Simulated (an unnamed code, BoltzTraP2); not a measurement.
# Carriers in LiBr

Wanted: the gap, valleys, effective masses and constant-relaxation-time transport of LiBr.

Main program and level: unnamed code; DFT LDA, scalar-relativistic, plane waves, PAW.

Most raw output is cut from this account.

### Step 1. Set-up

The structure is hexagonal, space group P6_3mc (No. 186). The conventional cell has a = 4.140 Å, b = 4.140 Å, c = 6.693 Å, α = 90.00°, β = 90.00°, γ = 120.00°. Li has 4 Br at 2.52 to 2.54 Å nearest. Br has 4 Li at 2.52 to 2.54 Å nearest. Farther neighbours and most contacts between anions are not listed.

Coordinates:

```cif
data_structure
_symmetry_space_group_name_H-M 'P 1'
_symmetry_Int_Tables_number 1
_cell_length_a 4.1399
_cell_length_b 4.1399
_cell_length_c 6.6933
_cell_angle_alpha 90.000
_cell_angle_beta 90.000
_cell_angle_gamma 120.000
_cell_volume 99.34
loop_
_atom_site_label
_atom_site_type_symbol
_atom_site_fract_x
_atom_site_fract_y
_atom_site_fract_z
_atom_site_occupancy
Li1 Li 0.66667 0.33333 0.87687 1
Li2 Li 0.33333 0.66667 0.37688 1
Br3 Br 0.66667 0.33333 0.49812 1
Br4 Br 0.33333 0.66667 0.99812 1
```

### Step 2. A first look on a coarse mesh

A cheap first run: it tells metal from semiconductor and sets the mesh and the occupations of what follows.

File input.yaml:

```yaml
crystal:
  lattice:
    - [4.139871, 0.0, 0.0]
    - [-2.069935, 3.585233, 0.0]
    - [0.0, 0.0, 6.693291]
  atoms:
    - { symbol: Li, position: [0.666667, 0.333333, 0.876875] }
    - { symbol: Li, position: [0.333333, 0.666667, 0.376875] }
    - { symbol: Br, position: [0.666667, 0.333333, 0.498123] }
    - { symbol: Br, position: [0.333333, 0.666667, 0.998123] }
kpoints:
  mp_grid: { grid: [6, 6, 4] }
hamiltonian:
  xc: lda
scf:
  occupations: { method: gaussian, width: 0.1 }
output:
  forces: true
  stress: true
  eigenvalues: true
```

Run with:

```sh
dft run input.yaml --threads 2 --pin off --max-ram 5120MiB --backend cpu --events-out ev --progress --plain --runs-dir out
```

Wall time 1.2 s (2 threads of Arm Neoverse V2, shared host); peak memory 0.32 GiB; 2.1 s of CPU time.

This step gave:

```yaml
free_energy: -5797.1941 eV
pressure: -1.601 GPa
energy_per_atom: -1449.2985 eV
volume_per_atom: 24.84 Å³
vbm_k: 0, 0, 0
cbm_k: 0, 0, 0
gap_on_the_ground_state_mesh: 4.632 eV
direct_gap_on_the_ground_state_mesh: 4.632 eV
```

The cell starts stretched (-1.6 GPa), and the mesh shows a gap of 4.63 eV.

### Step 3. Relaxing the structure

Band edges move by tens of meV for each per cent of volume, so cell and ions are relaxed before anything is read from the bands.

Changes to input.yaml since step 2:

```diff
@@ -15,3 +15,3 @@
 scf:
-  occupations: { method: gaussian, width: 0.1 }
+  occupations: { method: gaussian, width: 0.02 }
 output:
@@ -20 +20,6 @@
   eigenvalues: true
+relax:
+  adjacent_minimum: "off"
+  f_tol: 0.005
+  max_steps: 80
+  cell: { stress_tol: 0.05 }
```

The job ended after 6.3 s (2 threads; peak memory 0.35 GiB).

Relaxation path:

| step | energy less that of the first step (eV) | largest force component (eV/Å) | pressure (GPa) | volume (Å³) |
| --- | --- | --- | --- | --- |
| 1 | 0.0000 | 0.0034 | -1.60 | 99.34 |
| 2 | -0.0376 | 0.0007 | -0.50 | 93.89 |
| 3 | -0.0410 | 0.0026 | 0.08 | 91.60 |
| 4 | -0.0411 | 0.0010 | 0.00 | 91.89 |
| 5* | -0.0401 | 0.0010 | 0.00 | 91.89 |

Relaxation steps marked * repeat the geometry before them on a plane-wave basis chosen anew for their cell, so energy and pressure can jump there.

The run keeps the 12 symmetry operations that it works with, so distortions that break them were not tested.

```
conventional cell, symmetrised  before  after  change
                         a (Å)   4.140  4.043  -2.4 %
                         b (Å)   4.140  4.043  -2.4 %
                         c (Å)   6.693  6.493  -3.0 %
              volume (Å³/atom)   24.84  22.97  -7.5 %
```

Final coordinates:

```xyz
4
Lattice="4.0426 0.0000 0.0000 -2.0213 3.5010 0.0000 0.0000 0.0000 6.4930" Properties=species:S:1:pos:R:3 pbc="T T T"
Li    2.0213    1.1670    5.6972
Li    0.0000    2.3340    2.4507
Br    2.0213    1.1670    3.2306
Br    0.0000    2.3340    6.4771
```

This step gave:

- free energy: -5797.2342 eV
- pressure: 0.001497 GPa
- energy per atom: -1449.3085 eV
- volume per atom: 22.97 Å³
- gap on the ground-state mesh: 4.823 eV
- direct gap on the ground-state mesh: 4.823 eV

The relaxation ends with a largest force component of 9.7e-4 eV/Å and a pressure of 0.00 GPa.

### Step 4. Tight relaxation

The runs that follow take small differences, which need a base closer to rest than an ordinary relaxation gives.

File input.yaml:

```yaml
crystal:
  lattice:
    - [4.0425753432, -2.819e-07, 0.0]
    - [-2.0212874275, 3.5009730849, 0.0]
    - [0.0, 0.0, 6.4929671756]
  atoms:
    - { symbol: Li, position: [0.6666666667, 0.3333333333, 0.8774457749] }
    - { symbol: Li, position: [0.3333333333, 0.6666666667, 0.3774457749] }
    - { symbol: Br, position: [0.6666666667, 0.3333333333, 0.4975522251] }
    - { symbol: Br, position: [0.3333333333, 0.6666666667, 0.9975522251] }
kpoints:
  mp_grid: { grid: [6, 6, 4] }
hamiltonian:
  xc: lda
scf:
  occupations: { method: fixed }
output:
  forces: true
  stress: true
  eigenvalues: true
relax:
  adjacent_minimum: "off"
  f_tol: 0.001
  max_steps: 60
  cell: { stress_tol: 0.01 }
```

Wall time 5.2 s (2 threads); peak memory 0.34 GiB.

Step by step:

| step | energy less that of the first step (eV) | largest force component (eV/Å) | pressure (GPa) | volume (Å³) |
| --- | --- | --- | --- | --- |
| 1 | 0.0000 | 0.0010 | 0.00 | 91.89 |
| 2 | 0.0000 | 0.0009 | 0.00 | 91.90 |
| 3 | 0.0000 | 0.0002 | 0.00 | 91.90 |
| 4* | 0.0000 | 0.0002 | 0.00 | 91.90 |

Relaxation steps marked * repeat the geometry before them on a plane-wave basis chosen anew for their cell, so energy and pressure can jump there.

Forces are held to the 12 operations that the run works with; a distortion that breaks them can't arise in this run.

| conventional cell, symmetrised | before | after | change |
| --- | --- | --- | --- |
| a (Å) | 4.043 | 4.046 | +0.1 % |
| b (Å) | 4.043 | 4.046 | +0.1 % |
| c (Å) | 6.493 | 6.483 | -0.2 % |
| volume (Å³/atom) | 22.97 | 22.97 | +0.0 % |

Final coordinates:

```xyz
4
Lattice="4.0459 0.0000 0.0000 -2.0230 3.5039 0.0000 0.0000 0.0000 6.4826" Properties=species:S:1:pos:R:3 pbc="T T T"
Li    2.0230    1.1680    5.6902
Li    0.0000    2.3359    2.4489
Br    2.0230    1.1680    3.2234
Br    0.0000    2.3359    6.4647
```

Numbers from this step:

```yaml
pressure: -3.25e-4 GPa
gap_on_the_ground_state_mesh: 4.815 eV
direct_gap_on_the_ground_state_mesh: 4.815 eV
```

### Step 5. Bands over the whole zone

Transport needs the bands over the whole zone. They are solved at fixed density on 18×18×10 points, with empty bands.

File input.yaml:

```yaml
crystal:
  lattice:
    - [4.0459088759, -2.821e-07, 0.0]
    - [-2.0229541936, 3.503860009, 0.0]
    - [0.0, 0.0, 6.4826249548]
  atoms:
    - { symbol: Li, position: [0.6666666667, 0.3333333333, 0.8777635908] }
    - { symbol: Li, position: [0.3333333333, 0.6666666667, 0.3777635908] }
    - { symbol: Br, position: [0.6666666667, 0.3333333333, 0.4972344092] }
    - { symbol: Br, position: [0.3333333333, 0.6666666667, 0.9972344092] }
kpoints:
  mp_grid: { grid: [6, 6, 4] }
  band_path:
    path:
      - [[0.0, 0.0, 0.0], [0.5, 0.0, 0.0], [0.33333333, 0.33333333, 0.0], [0.0, 0.0, 0.0], [0.0, 0.0, 0.5], [0.5, 0.0, 0.5], [0.33333333, 0.33333333, 0.5], [0.0, 0.0, 0.5]]
      - [[0.5, 0.0, 0.5], [0.5, 0.0, 0.0]]
      - [[0.33333333, 0.33333333, 0.5], [0.33333333, 0.33333333, 0.0]]
    npoints: 8
hamiltonian:
  xc: lda
scf:
  occupations: { method: gaussian, width: 0.01 }
  n_extra_bands: 10
output:
  eigenvalues: true
  boltztrap: { nscf_kmesh: [18, 18, 10] }
checkpoint:
  read: start.run
  write: ck
  compress: false
  write_wavefunctions: false
  write_every: 100000
```

Elapsed: 15 s, on 2 threads; peak memory 0.42 GiB; 29 s of CPU time.

The electronic bands at the labelled points (eV, zero at the Fermi level of the run; v1 is the highest filled band, c1 the lowest empty one):

| point | v4 | v3 | v2 | v1 | c1 | c2 | c3 | c4 |
| --- | --- | --- | --- | --- | --- | --- | --- | --- |
| Γ | -2.91 | -2.49 | -2.49 | -2.41 | 2.41 | 4.41 | 6.02 | 6.02 |
| halfway | -3.47 | -3.27 | -2.66 | -2.66 | 3.63 | 5.03 | 5.68 | 6.61 |
| M | -3.88 | -3.57 | -3.19 | -2.85 | 4.19 | 4.20 | 5.33 | 6.42 |
| halfway | -3.90 | -3.66 | -3.29 | -3.15 | 4.13 | 5.00 | 5.57 | 6.93 |
| K | -3.95 | -3.64 | -3.47 | -3.47 | 3.88 | 6.18 | 6.63 | 6.63 |
| halfway | -3.80 | -3.22 | -2.88 | -2.74 | 4.04 | 5.20 | 5.89 | 5.89 |
| Γ | -2.91 | -2.49 | -2.49 | -2.41 | 2.41 | 4.41 | 6.02 | 6.02 |
| halfway | -2.85 | -2.85 | -2.56 | -2.56 | 2.91 | 4.29 | 6.05 | 6.05 |
| A | -2.71 | -2.71 | -2.71 | -2.71 | 3.79 | 3.79 | 6.29 | 6.29 |
| halfway | -3.18 | -3.18 | -2.99 | -2.99 | 4.04 | 4.04 | 6.06 | 6.06 |
| L | -3.23 | -3.23 | -3.16 | -3.16 | 3.63 | 3.63 | 6.05 | 6.05 |
| halfway | -3.70 | -3.70 | -2.99 | -2.99 | 4.16 | 4.16 | 6.09 | 6.09 |
| H | -4.19 | -4.19 | -2.94 | -2.94 | 4.91 | 4.91 | 5.39 | 5.39 |
| halfway | -3.32 | -3.32 | -3.02 | -3.02 | 4.25 | 4.25 | 5.93 | 5.93 |
| A | -2.71 | -2.71 | -2.71 | -2.71 | 3.79 | 3.79 | 6.29 | 6.29 |
| jump to L | -3.23 | -3.23 | -3.16 | -3.16 | 3.63 | 3.63 | 6.05 | 6.05 |
| halfway | -3.60 | -3.47 | -3.06 | -2.97 | 3.64 | 4.09 | 6.20 | 6.30 |
| M | -3.88 | -3.57 | -3.19 | -2.85 | 4.19 | 4.20 | 5.33 | 6.42 |
| jump to H | -4.19 | -4.19 | -2.94 | -2.94 | 4.91 | 4.91 | 5.39 | 5.39 |
| halfway | -4.18 | -3.82 | -3.16 | -3.16 | 4.35 | 5.51 | 5.51 | 6.06 |
| K | -3.95 | -3.64 | -3.47 | -3.47 | 3.88 | 6.18 | 6.63 | 6.63 |

On this path the gap is direct, 4.82 eV, with the valence top at Γ and the conduction bottom at Γ.

### Step 6. Curvature at the band edges

Central differences along 13 directions give the curvature at each extremum. Two step lengths are used, which the caption names.

input.yaml, the sections that differ from step 5:

```yaml
kpoints:
  mp_grid: { grid: [6, 6, 4] }
output:
  eigenvalues: true
  eigenstates:
    kpoints:
      - [0.0, 0.0, 0.0]
      - [0.005151411, -0.002575705, 0.0]
      - [0.0, 0.004461253, 0.0]
      - [0.0, 0.0, 0.008253934]
      - [0.003642598, 0.001333284, 0.0]
      - [0.003642598, -0.004975881, 0.0]
      - [0.003642598, -0.001821299, 0.005836413]
      - [0.003642598, -0.001821299, -0.005836413]
      [... 98 more points cut here ...]
# crystal, hamiltonian, scf, checkpoint: as in step 5
```

The job ended after 7.4 s (2 threads; peak memory 0.34 GiB; 15 s of CPU time).

This step gave:

```
gap                             : 4.815 eV
least direct gap at the extrema : 4.815 eV
```

Principal masses from central differences at 0.008 and 0.03 1/Å; none where several bands meet, where no mass tensor could be fitted or where the gap at the point is too small for a parabola. Band extrema:

```
      band  point  k1  k2  k3  valleys in the zone  degeneracy  E - E_VBM (eV)  direct gap there (eV)  m1 (m_e)  m2 (m_e)  m3 (m_e)  DOS mass of one valley (m_e)  conductivity mass (m_e)  non-parabolicity (1/eV)
conduction      Γ   0   0   0                    1           1           4.815                  4.815     0.381     0.384     0.384                         0.383                    0.383                        -
   valence      Γ   0   0   0                    1           1               0                  4.815     0.389      3.22      3.22                          1.59                     0.94                        -
```

Cartesian directions of the cell. Directional masses, by row:

```csv
band,point,branch from the edge,offset from the edge (eV),m along 100 (m_e),m along 010 (m_e),m along 001 (m_e),m along 110 (m_e),m along 101 (m_e),m along 011 (m_e),m along 111 (m_e)
conduction,Γ,1,0,0.384,0.384,0.381,0.384,0.382,0.382,0.383
valence,Γ,1,0,3.11,3.11,0.385,3.11,0.699,0.699,0.948
valence,Γ,2,0.0851,4.28,4.33,3.25,4.3,3.7,3.71,3.89
valence,Γ,3,0.0851,0.471,0.471,3.25,0.471,0.807,0.807,0.651
```

The band alignment (eV, zero at the valence-band maximum):

|  | energy (eV) |
| --- | --- |
| conduction Γ | 4.82 |
| valence Γ | 0.00 |
| valence Γ | -0.09 |
| valence Γ | -0.09 |

The refined gap is 4.815 eV, within a few meV of the value on the ground-state mesh.

[end of part 1 of 2]

[Launcher and loader lines and one remark on files are left out of these logs.]

[Logs are printed without paths, hosts, clocks, repeated set-up lines and the standing remarks that a program may print on its own settings, such as how far it seeks lower states.]

[Hosts, paths, dates, database ids (printed as entryN), source tags and the programs' standing remarks are cut or masked in the printed files.]
